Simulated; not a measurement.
# SnSe2 (P-3m1): ε∞ along x against volume

The cell of SnSe2 (P-3m1) is scaled evenly and the response computed anew at each volume, on one mesh. The atoms keep their fractional positions. x, y and z are the Cartesian axes of the input cell.

It takes space group P-3m1 (No. 164, trigonal). The conventional cell has a = 3.811 Å, b = 3.811 Å, c = 6.136 Å, α = 90.00°, β = 90.00°, γ = 120.00°. Sn on site a has 6 Se at 2.68 Å as nearest neighbours. Se on site d is surrounded by 3 Sn at 2.68 Å.

Method: PBE, independent particles, k-mesh 9×9×4 with interpolation inside its cells, Gaussian parameter 0.1 eV.

Launch of the response step: `dft run input.yaml --threads 4 --pin off --max-ram 8192MiB --backend cpu --events-out ev --progress --plain --runs-dir out`. The series took 12.2 min in all, on 4 threads of AMD EPYC (Zen 3), on a shared host.

```
V/V₀  V (Å³, primitive cell)  ε∞ along x
0.94                   72.55           ?
0.96                   74.09      11.455
0.98                   75.63      11.571
1.00                   77.18      11.698
1.02                   78.72      11.839
1.04                   80.27      11.991
1.06                   81.81      12.157
```

For small changes the quantity should be close to linear in ln V.

Working, on the rows shown:

| x = ln(V/V₀) | y = ε∞ along x |
| --- | --- |
| -0.040822 | 11.455 |
| -0.0202027 | 11.571 |
| 0 | 11.698 |
| 0.0198026 | 11.839 |
| 0.0392207 | 11.991 |
| 0.0582689 | 12.157 |

Means: x̄ = 0.0093779, ȳ = 11.785. Σ(x − x̄)(y − ȳ) = 0.04861, Σ(x − x̄)² = 0.006873. Slope = 0.04861 / 0.006873 = 7.073; intercept = ȳ − slope · x̄ = 11.719. The line misses the rows shown by up to 0.026, in a bent pattern, so a parabola y = c₀ + c₁x + c₂x² is fitted. The sums Σx = 0.056267547, Σx² = 0.0074002587, Σx³ = 0.0001896628, Σx⁴ = 1.6991455e-05, Σy = 70.711, Σxy = 0.71173252 and Σx²y = 0.088175878 in the three normal equations give c₀ = 11.698, c₁ = 6.733, c₂ = 19.44; the parabola misses the rows by at most 0.001.

Fill in the last column of the withheld row.

At x = -0.061875 the parabola gives y = 11.356. The run gave 11.353, so the extrapolation is off by 0.0029, 0.4 % of the range in the table.

Between the rows on either side of x = 0 the slope is (11.839 − 11.571) / (0.019803 − (-0.020203)) = 6.699. So d ln ε∞/d ln V = +0.57 at V₀: ε∞ falls under slight compression. Excitons are left out and so are local fields; PBE gaps are as a rule too small. Spin-orbit coupling is left out.

[Logs are printed without paths, hosts, clocks, repeated set-up lines and the standing remarks that a program may print on its own settings, such as how far it seeks lower states.]
